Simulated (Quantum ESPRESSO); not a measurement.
# GdAl2: one coupling from two orders, and a test

Aim: get Heisenberg couplings of GdAl2 from the energies of collinear orders, with pencil and paper, and test them on an order left out of the fit.

Main program and level: Quantum ESPRESSO 7.5; PBE with U = 6 eV on Gd f (atomic projectors); plane waves with SSSP 1.3 efficiency PBE potentials, no spin-orbit coupling.

**1. The starting structure**

It takes space group Fd-3m (No. 227, cubic). The conventional cell has a = 7.884 Å, b = 7.884 Å, c = 7.884 Å, α = 90.00°, β = 90.00°, γ = 90.00°. Nearest to Gd lie 12 Al at 3.27 Å and 4 Gd at 3.41 Å. Nearest to Al lie 6 Al at 2.79 Å and 6 Gd at 3.27 Å. Farther neighbours are not listed.

The cell comes from Materials Project 2023-11-01, a database of computed structures, and need not be the stable phase.

**2. The parallel order**

All energies count from this run.

Contents of pw.in:

```
&CONTROL
  calculation = 'scf'
  prefix = 'pwscf'
  outdir = './tmp'
  pseudo_dir = './pseudo'
  disk_io = 'nowf'
/
&SYSTEM
  ibrav = 0
  celldm(1) = 8
  nat = 6
  ntyp = 2
  ecutwfc = 50
  ecutrho = 400
  nbnd = 41
  occupations = 'smearing'
  smearing = 'fd'
  degauss = 0.00367493
  nspin = 2
  starting_magnetization(1) = 0.3889
  starting_magnetization(2) = 0
/
&ELECTRONS
  conv_thr = 1.2d-08
  electron_maxstep = 150
  mixing_beta = 0.3
/
ATOMIC_SPECIES
Gd    157.2500 Gd.paw.z_18.atompaw.wentzcovitch.v1.2.upf
Al     26.9815 Al.pbe-n-kjpaw_psl.1.0.0.UPF
CELL_PARAMETERS alat
   0.0000000000000    0.9312083528628    0.9312083528628
   0.9312083528628    0.0000000000000    0.9312083528628
   0.9312083528628    0.9312083528628    0.0000000000000
ATOMIC_POSITIONS crystal
Gd      0.5000000000    0.5000000000    0.5000000000
Gd      0.7500000000    0.7500000000    0.7500000000
Al      0.1250000000    0.1250000000    0.1250000000
Al      0.6250000000    0.1250000000    0.1250000000
Al      0.1250000000    0.6250000000    0.1250000000
Al      0.1250000000    0.1250000000    0.6250000000
K_POINTS automatic
8 8 8 0 0 0
HUBBARD {atomic}
U Gd-4f 6.0000
```

Command:

```
OMP_NUM_THREADS=1 mpirun -n 4 pw.x -nk 4 -in pw.in > pw.out
```

Log:

```text
Program PWSCF v.7.5 starts
     [... lines left out ...]
     number of atoms/cell      =            6
     [... lines left out ...]
     number of electrons       =        48.00
     number of Kohn-Sham states=           41
     kinetic-energy cutoff     =      50.0000  Ry
     charge density cutoff     =     400.0000  Ry
     scf convergence threshold =      1.2E-08
     [... lines left out ...]
     48 Sym. Ops., with inversion, found (24 have fractional translation)
     [... lines left out ...]
     number of k points=    29  Fermi-Dirac smearing, width (Ry)=  0.0037
     [... lines left out ...]
     iteration # 12     ecut=    50.00 Ry     beta= 0.30
     [... lines left out ...]
     Magnetic moment per site  (integrated on atomic sphere of radius R)
     atom   1 (R=0.318)  charge= 16.1072  magn=  7.2851
     atom   2 (R=0.318)  charge= 16.1072  magn=  7.2851
     atom   3 (R=0.272)  charge=  1.6095  magn= -0.0204
     atom   4 (R=0.272)  charge=  1.6095  magn= -0.0204
     atom   5 (R=0.272)  charge=  1.6095  magn= -0.0204
     atom   6 (R=0.272)  charge=  1.6095  magn= -0.0204
     [... lines left out ...]
     Tr[ns(  1)] (up, down, total) =   7.00990  0.01893  7.02884
     [... lines left out ...]
     Tr[ns(  2)] (up, down, total) =   7.00990  0.01893  7.02884
     [... lines left out ...]
     the Fermi energy is    10.8336 ev
!    total energy              =   -1526.22787454 Ry
     [... lines left out ...]
     estimated scf accuracy    <          1.3E-09 Ry
     smearing contrib. (-TS)   =      -0.00137951 Ry
     [... lines left out ...]
     total magnetization       =    14.98 Bohr mag/cell
     absolute magnetization    =    15.24 Bohr mag/cell
     convergence has been achieved in  12 iterations
   JOB DONE.
```

It took 2.4 min on 4 MPI ranks of Arm Neoverse V1, shared host; peak memory 1.8 GiB.

Spin moment in the atom's sphere by atom:

| atom | spin moment in the atom's sphere (μB) |
| --- | --- |
| Gd1 | 7.29 |
| Gd2 | 7.29 |
| Al3 | -0.02 |
| Al4 | -0.02 |
| Al5 | -0.02 |
| Al6 | -0.02 |

Read from the output:

```
smearing term TS       : 0.01877 eV
magnetization          : 14.98 μB
absolute magnetization : 15.24 μB
final state            : ferromagnetic
```

**3. The orders used for the fit**

The other orders were run with the same settings, on meshes that hold the same points. Free energies are divided by the number of Gd atoms; q is in fractions of the reciprocal vectors of the first run's cell.

| order | atoms | mesh | free energy (eV) | eV per Gd | largest moment (μB) |
| --- | --- | --- | --- | --- | --- |
| F ++ | 6 | 8×8×8 | -20765.3881 | -10382.6940 | 7.29 |
| AF +- | 6 | 8×8×8 | -20765.3054 | -10382.6527 | 7.19 |

**4. Counting neighbours**

With E = −Σ J e_i·e_j over ordered pairs of unit vectors, turning a neighbour from parallel to opposed costs 2J a Gd atom. So an order lies 2 Σ n J over the parallel one, n being the opposed neighbours in each shell.

| shell | distance (Å) | neighbours | opposed in AF +- | opposed in AF q=(0,0,1/2) +-+- |
| --- | --- | --- | --- | --- |
| J1 | 3.41 | 4 | 4 | 1 |
| J2 | 5.58 | 12 | 0 | 6 |

Only J1 is kept, as an effective coupling that takes up all reversed shells.

**5. Solving**

```
2 × 4 × J1 = +41.4 meV    (AF +-)
J1 = +5.18 meV
```

**6. The test**

The couplings now give the orders that were left out:

```
2 × 1 × (+5.18) = +10.4 meV    (AF q=(0,0,1/2) +-+-)
```

The runs themselves:

| order | atoms | mesh | free energy (eV) | eV per Gd | largest moment (μB) | over the parallel order (meV) | foretold (meV) |
| --- | --- | --- | --- | --- | --- | --- | --- |
| AF q=(0,0,1/2) +-+- | 12 | 8×8×4 | -41530.7093 | -10382.6773 | 7.27 | +16.7 | +10.4 |

**7. One more shell**

One way to take up the miss is the next shell. Both differences then fix both couplings, and no order is left for a test.

```
2 × 4 × J1 = +41.4 meV    (AF +-)
2 × 1 × J1 + 2 × 6 × J2 = +16.7 meV    (AF q=(0,0,1/2) +-+-)
J1 = +5.18 meV
J2 = +0.53 meV
```

**8. Mean-field temperature**

```
gain of F ++ over disorder = (4 − 2 × 0) × (+5.18) + (12 − 2 × 0) × (+0.53) = 27.1 meV
T = 2 × 27.1 / (3 × 0.08617) = 210 K
```

**9. Summary of results**

```
effective J1 (Gd–Gd at 3.41 Å)      : 5.18 meV
largest miss on the orders left out : 6.3 meV
J1 with two shells                  : 5.18 meV
J2 with two shells                  : 0.53 meV
mean-field ordering temperature     : 210 K
```

The model misses the order left out by 6.3 meV, 15 % of the largest energy difference, so it holds only roughly. With the next shell added the couplings are J1 = +5.18 and J2 = +0.53 meV, untested. The largest moment changes by 1.3 % between the orders. Shells that were dropped are folded into the couplings or show in the miss. The smearing terms TS of the orders run from 9.4 to 21 meV a seeded atom, so the differences would change at a smaller width: an order with a larger TS is lowered more by the smearing. Mean field overstates the temperature of the model, and classical spins understate it for small quantum spins, by up to the factor (S+1)/S. The 4f shell is half filled, so the spin-only picture is fair.

[Logs and program files are shortened in this print: banners, set-up blocks, solver, clock and traceback lines can be left out without a mark of their own.]

[Logs are printed without paths, hosts, clocks, repeated set-up lines and the standing remarks that a program may print on its own settings, such as how far it seeks lower states.]

[Hosts, paths, dates, database ids (printed as entryN), source tags and the programs' standing remarks are cut or masked in the printed files.]

[Where a cell is said to come from a database of computed structures, the database is the Materials Project.]
